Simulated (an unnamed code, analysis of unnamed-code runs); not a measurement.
# Ca_Mg (−1) in a 54-atom cell of MgO (Fm-3m)

Aim: the structure, spin and electronic states of Ca_Mg in MgO (Fm-3m) with charge −1. The model is a cell of 54 host atoms with 1 Mg taken out and 1 Ca put in.

Method: plane-wave PAW DFT, PBEsol; relaxation and single points of a defect supercell at fixed charge in a uniform background, in the unnamed code.

**1. Starting point**

The cell holds 54 atoms: 26 Mg, 27 O and 1 Ca. Its edges and angles: a = 8.941 Å, b = 8.941 Å, c = 8.941 Å, α = 60.0°, β = 60.0°, γ = 60.0°. It derives from MgO (space group Fm-3m). Nearest the centre at fractional (0.667, 0.667, 0.333): Ca51 at 0.00 Å, O32 at 2.11 Å, O50 at 2.11 Å, O28 at 2.11 Å, O46 at 2.11 Å, O34 at 2.11 Å, O44 at 2.11 Å, Mg35 at 2.98 Å. The cell carries charge −1.

The host's dielectric constants go in as inputs: 3.24 for the electrons alone, 10.37 with the ions, from a response run on this crystal (DFPT, PBEsol) at that run's own cell.

The cell's shortest repeat is 8.9 Å.

Spin is on, and the cell's moment is fixed at 1 μB.

**2. Relaxation, PBEsol**

Random displacements of about 0.05 Å break the site symmetry at the start, so that the relaxation can reach a distorted minimum if there is one. Forces are taken at the zone centre alone. The cell holds 1 electron more than the neutral one, with a uniform background that keeps it neutral on the whole. The electron count is odd, so at least one spin is unpaired; this run locks the moment at 1 μB.

Contents of qm1_M1.relax_smeared/input.yaml:

```yaml
crystal:
  lattice:
    - [0.0, 6.32229854, 6.32229854]
    - [6.32229854, 0.0, 6.32229854]
    - [6.32229854, 6.32229854, 0.0]
  atoms:
    - { symbol: Mg, position: [0.0, 0.0, 0.0] }
    - { symbol: O, position: [0.16666667, 0.16666667, 0.16666667] }
    - { symbol: Mg, position: [0.0, 0.0, 0.33333333] }
    - { symbol: O, position: [0.16666667, 0.16666667, 0.5] }
    - { symbol: Mg, position: [0.0, 0.0, 0.66666667] }
    - { symbol: O, position: [0.16666667, 0.16666667, 0.83333333] }
    - { symbol: Mg, position: [0.0, 0.33333333, 0.0] }
    - { symbol: O, position: [0.16666667, 0.5, 0.16666667] }
    - { symbol: Mg, position: [0.0, 0.33333333, 0.33333333] }
    - { symbol: O, position: [0.16666667, 0.5, 0.5] }
    - { symbol: Mg, position: [0.0, 0.33333333, 0.66666667] }
    - { symbol: O, position: [0.16666667, 0.5, 0.83333333] }
    - { symbol: Mg, position: [0.0, 0.66666667, 0.0] }
    - { symbol: O, position: [0.16666667, 0.83333333, 0.16666667] }
    - { symbol: Mg, position: [0.0, 0.66666667, 0.33333333] }
    - { symbol: O, position: [0.16666667, 0.83333333, 0.5] }
    - { symbol: Mg, position: [0.0, 0.66666667, 0.66666667] }
    - { symbol: O, position: [0.16666667, 0.83333333, 0.83333333] }
    - { symbol: Mg, position: [0.33333333, 0.0, 0.0] }
    - { symbol: O, position: [0.5, 0.16666667, 0.16666667] }
    - { symbol: Mg, position: [0.33333333, 0.0, 0.33333333] }
    - { symbol: O, position: [0.5, 0.16666667, 0.5] }
    - { symbol: Mg, position: [0.33333333, 0.0, 0.66666667] }
    - { symbol: O, position: [0.5, 0.16666667, 0.83333333] }
    - { symbol: Mg, position: [0.33333333, 0.33333333, 0.0] }
    - { symbol: O, position: [0.5, 0.5, 0.16666667] }
    - { symbol: Mg, position: [0.33333333, 0.33333333, 0.33333333] }
    - { symbol: O, position: [0.5, 0.5, 0.5] }
    - { symbol: Mg, position: [0.33333333, 0.33333333, 0.66666667] }
    - { symbol: O, position: [0.5, 0.5, 0.83333333] }
    - { symbol: Mg, position: [0.33333333, 0.66666667, 0.0] }
    - { symbol: O, position: [0.5, 0.83333333, 0.16666667] }
    - { symbol: Mg, position: [0.33333333, 0.66666667, 0.33333333] }
    - { symbol: O, position: [0.5, 0.83333333, 0.5] }
    - { symbol: Mg, position: [0.33333333, 0.66666667, 0.66666667] }
    - { symbol: O, position: [0.5, 0.83333333, 0.83333333] }
    - { symbol: Mg, position: [0.66666667, 0.0, 0.0] }
    - { symbol: O, position: [0.83333333, 0.16666667, 0.16666667] }
    - { symbol: Mg, position: [0.66666667, 0.0, 0.33333333] }
    - { symbol: O, position: [0.83333333, 0.16666667, 0.5] }
    - { symbol: Mg, position: [0.66666667, 0.0, 0.66666667] }
    - { symbol: O, position: [0.83333333, 0.16666667, 0.83333333] }
    - { symbol: Mg, position: [0.66666667, 0.33333333, 0.0] }
    - { symbol: O, position: [0.83333333, 0.5, 0.16666667] }
    - { symbol: Mg, position: [0.66666667, 0.33333333, 0.33333333] }
    - { symbol: O, position: [0.83333333, 0.5, 0.5] }
    - { symbol: Mg, position: [0.66666667, 0.33333333, 0.66666667] }
    - { symbol: O, position: [0.83333333, 0.5, 0.83333333] }
    - { symbol: Mg, position: [0.66666667, 0.66666667, 0.0] }
    - { symbol: O, position: [0.83333333, 0.83333333, 0.16666667] }
    - { symbol: Ca, position: [0.66666667, 0.66666667, 0.33333333] }
    - { symbol: O, position: [0.83333333, 0.83333333, 0.5] }
    - { symbol: Mg, position: [0.66666667, 0.66666667, 0.66666667] }
    - { symbol: O, position: [0.83333333, 0.83333333, 0.83333333] }
  host:
    repeats: [3, 3, 3]
    atoms:
      - { symbol: Mg, position: [0.0, 0.0, 0.0] }
      - { symbol: O, position: [0.5, 0.5, 0.5] }
total_charge: -1
basis:
  ecutwfc: 420
  xc_grid: 2
hamiltonian:
  xc: pbesol
  pseudopotentials: { kind: paw, paw: { folder: soft_1 }, xc_functional: pbe }
kpoints:
  mp_grid: { grid: [1, 1, 1] }
magnetization:
  spin_polarized: true
  initial_magnetization: 1
  spin_locking: { lock_magnetization: hard }
scf:
  occupations: { method: fermi_dirac, width: 0.01 }
  max_iter: 60
output:
  forces: true
  charged_corrections:
    epsilon: 3.24
    static_epsilon: 10.37
    defect_position: [0.666667, 0.666667, 0.333333]
relax:
  f_tol: 0.01
  max_steps: 80
  random_displacement: { amplitude: 0.05, seed: 1635 }
checkpoint:
  write: "../qm1_M1.relax_smeared.run"
  compress: false
  write_wavefunctions: true
  write_every: 100000
```

Run with:

```bash
$ dft run input.yaml --threads 4 --pin off --max-ram 7536MiB --backend cpu --events-out ev --progress --plain --runs-dir out
```

Numbers of over 12 decimals in the logs are rounded to 6 here.

Output:

```text
[... repeated set-up lines and file paths are left out, and long positions are rounded to six places ...]
Engine: dft, aarch64-unknown-linux-gnu
Pseudopotentials: kind: paw
Pseudopotential: Mg, paw, valence charge 10, recommended cutoff 420 eV (normal), soft_1/Mg.paw
Pseudopotential: O, paw, valence charge 6, recommended cutoff 420 eV (normal), soft_1/O.paw
Pseudopotential: Ca, paw, valence charge 10, recommended cutoff 420 eV (normal), soft_1/Ca.paw
Functional definition: PBEsol
  exchange = pbesol_x
  correlation = pbesol_c
Crystal: 54 atoms, lattice volume = 505.423 Å³
Basis set: ecut = 420 eV, 9841 PW (Γ), exchange–correlation on 120×120×120 points (8 copies of the dense FFT grid, shifted against one another)
Bands: 271, of which v1, the nominal top of the filled ones, is band 217 counted from 1 (216 counted from 0)
Symmetry: 1 space group operations
k-points: 1
Non-local potential: Mg, projectors of the file, l = 0: 3, l = 1: 2, l = 2: 1
Non-local potential: O, projectors of the file, l = 0: 2, l = 1: 2, l = 2: 1
Non-local potential: Ca, projectors of the file, l = 0: 3, l = 1: 2, l = 2: 2
PAW form: soft (Blöchl's): semilocal exchange-correlation on the pseudo side does not see the compensation charge
PAW frozen core: Mg, regenerated for the run's functional, and the local potential with it (the file was generated under x = pbe(κ = 0.804, μ = 0.219515), c = pbe(β = 0.066725))
PAW frozen core: O, regenerated for the run's functional, and the local potential with it (the file was generated under x = pbe(κ = 0.804, μ = 0.219515), c = pbe(β = 0.066725))
PAW frozen core: Ca, regenerated for the run's functional, and the local potential with it (the file was generated under x = pbe(κ = 0.804, μ = 0.219515), c = pbe(β = 0.066725))
PAW one-centre angular grid: Mg, 110 points (default); XC on 64 Gauss nodes
PAW one-centre angular grid: O, 110 points (default); XC on 64 Gauss nodes
PAW one-centre angular grid: Ca, 110 points (default); XC on 64 Gauss nodes
Initial density: superposition of atomic densities (chi_scale 0.1, normalization cell, long waves kept (reshape's long-wave potential 0.08 eV rms))
Starting moments: Σ|m| = 1 μB on 54 of 54 sites
Initial wavefunctions: pseudopotential atomic-orbital guess
Functional: x = pbesol(κ = 0.804, μ = 0.123457), c = pbesol(β = 0.046)
SCF iter   1: F=—  HF=-66715.300194 eV  |F-HF|=—  |Δ(HF+E_count)|=         —  Δρ=3.64e-2 (↑3.31e-2 ↓3.64e-2)  dr2=1.96e1  dr2_m=2.07e-2  M=1.000 μB ∫|m|=1.002 μB  β_m=0.30  ethr=3.10e-3  ⟨swp⟩=7.0  Hψ=2468  notcnv=0  defer=18
preconditioner: auto → Resta (q_TF=auto, 2.659 Å⁻¹)  ε∞=3.6  [insulator: Δε(μ)=0.217 eV  Ē_g=15.116 eV  σ=0.010 eV  W_gap=1.00  n_scr=168 (ndim 8)  ℏωp=24.3 eV  f_vac=0.000  D(μ)=0.00/eV (n_scr^D=0)  ε∞_Penn≈3.6]
spin=Collinear: Resta preconditioning applied to the charge; magnetization (m = ρ↑ − ρ↓) channel mixes plain (no charge-response kernel on spin).
SCF iter   2: F=—  HF=-66713.292186 eV  |F-HF|=—  |Δ(HF+E_count)|=    2.01e0  Δρ=2.46e-2 (↑2.20e-2 ↓2.46e-2)  dr2=8.48e0  dr2_m=1.03e-2  M=1.000 μB ∫|m|=1.006 μB  β_m=0.57  ethr=3.10e-3  ⟨swp⟩=3.0  Hψ=867  notcnv=0  defer=94
SCF iter   3: F=—  HF=-66713.167266 eV  |F-HF|=—  |Δ(HF+E_count)|=   1.25e-1  Δρ=6.08e-3 (↑5.87e-3 ↓6.08e-3)  dr2=5.25e-1  dr2_m=5.48e-4  M=1.000 μB ∫|m|=1.024 μB  β_m=0.64  ethr=1.96e-3  ⟨swp⟩=3.0  Hψ=1170  notcnv=0  defer=94
SCF iter   4: F=—  HF=-66713.234399 eV  |F-HF|=—  |Δ(HF+E_count)|=   6.71e-2  Δρ=1.59e-3 (↑1.53e-3 ↓1.59e-3)  dr2=4.10e-2  dr2_m=8.87e-5  M=1.000 μB ∫|m|=1.031 μB  β_m=0.69  ethr=1.21e-4  ⟨swp⟩=4.0  Hψ=1097  notcnv=0  defer=94
SCF iter   5: F=—  HF=-66713.240356 eV  |F-HF|=—  |Δ(HF+E_count)|=   5.96e-3  Δρ=5.80e-4 (↑5.80e-4 ↓5.56e-4)  dr2=4.38e-3  dr2_m=1.76e-5  M=1.000 μB ∫|m|=1.032 μB  β_m=0.69  ethr=9.47e-6  ⟨swp⟩=3.5  Hψ=701  notcnv=0  defer=94
SCF iter   6: F=—  HF=-66713.241067 eV  |F-HF|=—  |Δ(HF+E_count)|=   7.11e-4  Δρ=2.04e-4 (↑1.96e-4 ↓2.04e-4)  dr2=5.37e-4  dr2_m=2.68e-6  M=1.000 μB ∫|m|=1.032 μB  β_m=0.77  ethr=1.01e-6  ⟨swp⟩=2.5  Hψ=689  notcnv=0  defer=94
SCF iter   7: F=—  HF=-66713.240593 eV  |F-HF|=—  |Δ(HF+E_count)|=   4.73e-4  Δρ=5.89e-5 (↑5.35e-5 ↓5.89e-5)  dr2=4.39e-5  dr2_m=9.02e-8  M=1.000 μB ∫|m|=1.032 μB  β_m=0.74  ethr=1.24e-7  ⟨swp⟩=2.0  Hψ=854  notcnv=0  defer=94
SCF iter   8: F=—  HF=-66713.240589 eV  |F-HF|=—  |Δ(HF+E_count)|=   3.80e-6  Δρ=1.49e-5 (↑1.49e-5 ↓1.45e-5)  dr2=3.11e-6  dr2_m=2.16e-8  M=1.000 μB ∫|m|=1.032 μB  β_m=0.81  ethr=1.01e-8  ⟨swp⟩=2.0  Hψ=751  notcnv=0  defer=94
SCF iter   9: F=-66713.240590 eV  HF=-66713.240591 eV  |F-HF|=3.23e-7  |Δ(HF+E_count)|=   1.13e-6  Δρ=5.92e-6 (↑5.92e-6 ↓5.67e-6)  dr2=5.19e-7  dr2_m=1.10e-9  M=1.000 μB ∫|m|=1.032 μB  ethr=5.77e-10  ⟨swp⟩=3.0  Hψ=1414  notcnv=0
SCF 1 converged in 9 iterations: F = -66713.240590 eV  dr2 = 5.19e-7
  greatest PAW one-centre occupation: 1.000 electrons in one spin orbital (limit 2), on the Mg atom at site 44 (counted from 0), in its partial waves of l = 0
relax step   1: F+E_penalty+E_count = -66713.24059026 eV  Δ(F+E_penalty+E_count) = +0.000e0 eV  max|allowed force component| = 2.249e0 eV/Å  Δτ_max = 0.0000 Å  (9 SCF iters, dr2 threshold 2.50e-6 eV, accepted)
[... the SCF cycles and remarks between the steps are left out from here to the last step ...]
relax step   2: F+E_penalty+E_count = -66714.26865801 eV  Δ(F+E_penalty+E_count) = -1.028e0 eV  max|allowed force component| = 6.413e-1 eV/Å  Δτ_max = 0.0964 Å  (5 SCF iters, dr2 threshold 1.00e-4 eV, accepted)
relax step   3: F+E_penalty+E_count = -66714.61853161 eV  Δ(F+E_penalty+E_count) = -3.499e-1 eV  max|allowed force component| = 5.130e-2 eV/Å  Δτ_max = 0.0524 Å  (5 SCF iters, dr2 threshold 2.57e-5 eV, accepted)
relax step   4: F+E_penalty+E_count = -66714.61926182 eV  Δ(F+E_penalty+E_count) = -7.302e-4 eV  max|allowed force component| = 1.900e-3 eV/Å  Δτ_max = 0.0035 Å  (5 SCF iters, dr2 threshold 1.64e-7 eV, accepted)
iter 1 solved again at ethr=5.62e-12 eV; its pass at ethr=3.10e-3 eV (dr2=2.43e-8 eV) is discarded
SCF iter   1: F=—  HF=-66714.619262 eV  |F-HF|=—  |Δ(HF+E_count)|=         —  Δρ=1.47e-6 (↑1.45e-6 ↓1.47e-6)  dr2=2.51e-8  dr2_m=3.76e-11  M=1.000 μB ∫|m|=1.031 μB  β_m=0.30  ethr=5.62e-12  ⟨swp⟩=1.0  Hψ=1506  notcnv=0  defer=100
SCF iter   2: F=-66714.619262 eV  HF=-66714.619262 eV  |F-HF|=0.00e0  |Δ(HF+E_count)|=   1.38e-9  Δρ=9.07e-7 (↑8.91e-7 ↓9.07e-7)  dr2=9.18e-9  dr2_m=2.15e-11  M=1.000 μB ∫|m|=1.031 μB  ethr=5.62e-12  ⟨swp⟩=2.0  Hψ=983  notcnv=0
SCF 5 converged in 2 iterations: F = -66714.619262 eV  dr2 = 9.18e-9
relax step   5: F+E_penalty+E_count = -66714.61926183 eV  Δ(F+E_penalty+E_count) = -7.116e-9 eV  max|allowed force component| = 1.903e-3 eV/Å  Δτ_max = 0.0000 Å  (2 SCF iters, accepted)
NSCF: frozen V_eff on 1 k-points
the band table was solved once a step of the walk had ended and its energy, with any forces and stress, was formed, with the checks that follow a solve (1889 applications of the Hamiltonian). They found nothing against the state; [...]
SCF converged after 2 iterations
Magnetization: 1.0000 μB (217.0000 up, 216.0000 down)
Absolute magnetization: 1.0326 μB (∫|ρ↑−ρ↓|, with the PAW one-centre terms)
Spin contamination: 0.0002 ħ² per cell (⟨S²⟩ above its minimum at these occupations)
Per-site moments (μB) at R_I (Å): [(0.00469152, 0.834319), (0.00704387, 0.861862), (0.00684353, 0.868548), [... 51 left out ...]
Free energy (F): -66714.619262 eV
Harris-Foulkes:  -66714.619262 eV  (|F-HF|=0.00e0)
Internal energy: -66714.619262 eV  (E = F + TS)
E sigma→0 (E₀):  -66714.619262 eV
Fermi energy:    12.802792 (↑ 14.018030, ↓ 10.523311) eV
--- Per-component energies (eV) ---
  E_band       = -7623.964257
  E_kinetic    = 6776.819704
  E_local      = -44745.408206  (includes V_loc(G=0)·N_el)
  E_nonlocal   = 6589.280283
  E_hartree    = 14835.068106
  E_xc         = -2799.189400
  E_vxc        = -3600.910123  (∫ρ·V_xc dr)
  E_paw        = -12606.858345  (= ΣΔE_a)
  E_vpaw       = -2313.903357  (= ΣTr[D̂ρ^β])
  E_aug_tail   = 0.019736  (compensation charges beyond the density's cutoff)
  E_ewald      = -34766.953129
  E_core_change = 2.601989  (= ΣΔE_core)
  E_smearing   = -0.000000  (= −TS)
  E_closure    = 0.000000  (closes the sum)
  E_deformation_potential = -18.620246  (in the stress; not in F)
  Σ components = -66714.619262   (vs F -66714.619262, Δ=0.00e0)
--- Forces (eV/Å), atoms counted from 1 ---
  atom   1  Mg     0.00014048     0.00004722     0.00060515
  atom   2  O      0.00033732     0.00031482     0.00024185
  [... 25 atoms left out ...]
  atom  28  O      0.00002667    -0.00001863     0.00139187
  [... 3 atoms left out ...]
  atom  32  O     -0.00018114     0.00144276     0.00020080
  [... 1 atom left out ...]
  atom  34  O     -0.00145613    -0.00016244    -0.00009777
  atom  35  Mg     0.00062360     0.00052106    -0.00034291
  [... 8 atoms left out ...]
  atom  44  O      0.00141057     0.00013578     0.00017389
  [... 1 atom left out ...]
  atom  46  O      0.00014106    -0.00154927     0.00002174
  atom  47  Mg     0.00022442     0.00067918    -0.00083111
  [... 2 atoms left out ...]
  atom  50  O     -0.00013320    -0.00004459    -0.00189994
  atom  51  Ca     0.00008821    -0.00052982     0.00055006
  [... 1 atom left out ...]
  atom  53  Mg     0.00125233     0.00051490    -0.00047013
  [... 1 atom left out ...]
  max |Σ_I F_I| component: 1.55e-4 eV/Å
--- Charged-cell corrections in eV (Makov–Payne, q = -1.000 e, ε = 10.370) ---
  F (periodic)     = -66714.619262  (uncorrected; the corrections below are reported, never added to it)
  E_corr1          = +0.251747  (monopole, q²α_M/2εL)
  F Makov-Payne    = -66714.367515  (F + E_corr1; no measured alignment; for a localised charge, not one spread in a band: unchecked)
  no potential alignment in this run, which stands beside a crystal: run the host's input off dft write-host-input, and read the two finished runs by dft place-levels (neither reads a slab, a wire or a sheet, whose cell leaves a vacuum)
--- Band table (eV) ---
  k-point 0 ↑: bands = ["-63.8174", "-63.8140", "-63.8140", "-63.8140", [... 263 left out ...] "20.3642", "20.4138", "20.4139", "20.4139"]
  k-point 0 ↓: bands = ["-63.8122", "-63.8088", "-63.8088", "-63.8088", [... 263 left out ...] "20.4334", "20.4844", "20.4844", "20.4845"]
--- Relaxed structure (5 steps of the walk, 5 accepted, 0 SCFs on fresh bases) ---
  F+E_penalty+E_count = -66714.61926183 eV   max|allowed force component| = 1.903e-3 eV/Å
  atoms:
    - { symbol: Mg, position: [0.001285, 0.000990, -0.001356] }
    - { symbol: O, position: [0.166911, 0.166626, 0.166280] }
    [... 25 atoms left out ...]
    - { symbol: O, position: [0.492503, 0.492213, 0.507426] }
    [... 3 atoms left out ...]
    - { symbol: O, position: [0.492502, 0.841036, 0.158608] }
    [... 1 atom left out ...]
    - { symbol: O, position: [0.492507, 0.841035, 0.507423] }
    - { symbol: Mg, position: [0.330644, 0.666629, 0.669277] }
    [... 8 atoms left out ...]
    - { symbol: O, position: [0.841322, 0.492217, 0.158603] }
    [... 1 atom left out ...]
    - { symbol: O, position: [0.841330, 0.492209, 0.507422] }
    - { symbol: Mg, position: [0.666917, 0.330356, 0.669275] }
    [... 2 atoms left out ...]
    - { symbol: O, position: [0.841326, 0.841035, 0.158604] }
    - { symbol: Ca, position: [0.666913, 0.666619, 0.333022] }
    [... 1 atom left out ...]
    - { symbol: Mg, position: [0.666927, 0.666623, 0.669269] }
    [... 1 atom left out ...]
```

Run time: 27 s. Hardware: 4 threads of Arm Neoverse V1, shared host; peak memory 1.1 GiB; 1.7 min of CPU time.

Step by step:

```
step  energy less that of the first step (eV)  largest force component (eV/Å)
   1                                   0.0000                          2.2491
   2                                  -1.0281                          0.6413
   3                                  -1.3779                          0.0513
   4                                  -1.3787                          0.0019
   5                                  -1.3787                          0.0019
```

The atoms that moved most (Å, from the sites as typed, ahead of the random displacement, the mean shift of all atoms taken out):

```
atom      dx      dy      dz  length
 O28   0.000   0.000  -0.098   0.098
 O46   0.000   0.098   0.000   0.098
 O34   0.098   0.000   0.000   0.098
 O50   0.000   0.000   0.098   0.098
 O32   0.000  -0.098   0.000   0.098
 O44  -0.098   0.000   0.000   0.098
Mg21   0.019  -0.019   0.000   0.026
Mg35   0.019   0.000  -0.019   0.026
```

The largest force component ends at 0.0019 eV/Å, within the tolerance of 0.01 eV/Å. The energy fell by 1.38 eV, counted from the randomly displaced start.

Neighbours of Ca51 at the end:

```
atom  distance (Å)
 O28         2.205
 O46         2.205
 O34         2.205
 O44         2.205
 O32         2.205
 O50         2.205
Mg53         3.006
Mg47         3.007
 Mg9         3.007
Mg33         3.007
Mg35         3.007
Mg49         3.007
Mg45         3.007
Mg39         3.007
Mg15         3.007
Mg37         3.007
```

(Part 1 of 2 ends here.)

[Logs are printed without paths, hosts, clocks, repeated set-up lines and the standing remarks that a program may print on its own settings, such as how far it seeks lower states.]

[Hosts, paths, dates, database ids (printed as entryN), source tags and the programs' standing remarks are cut or masked in the printed files.]

[A defect's name tells the site on which it was built; relaxed atoms can leave that site.]

[For some hosts the program warned that the k-mesh of the response run may be too coarse for force constants and the static dielectric constant; such warnings are not shown here.]
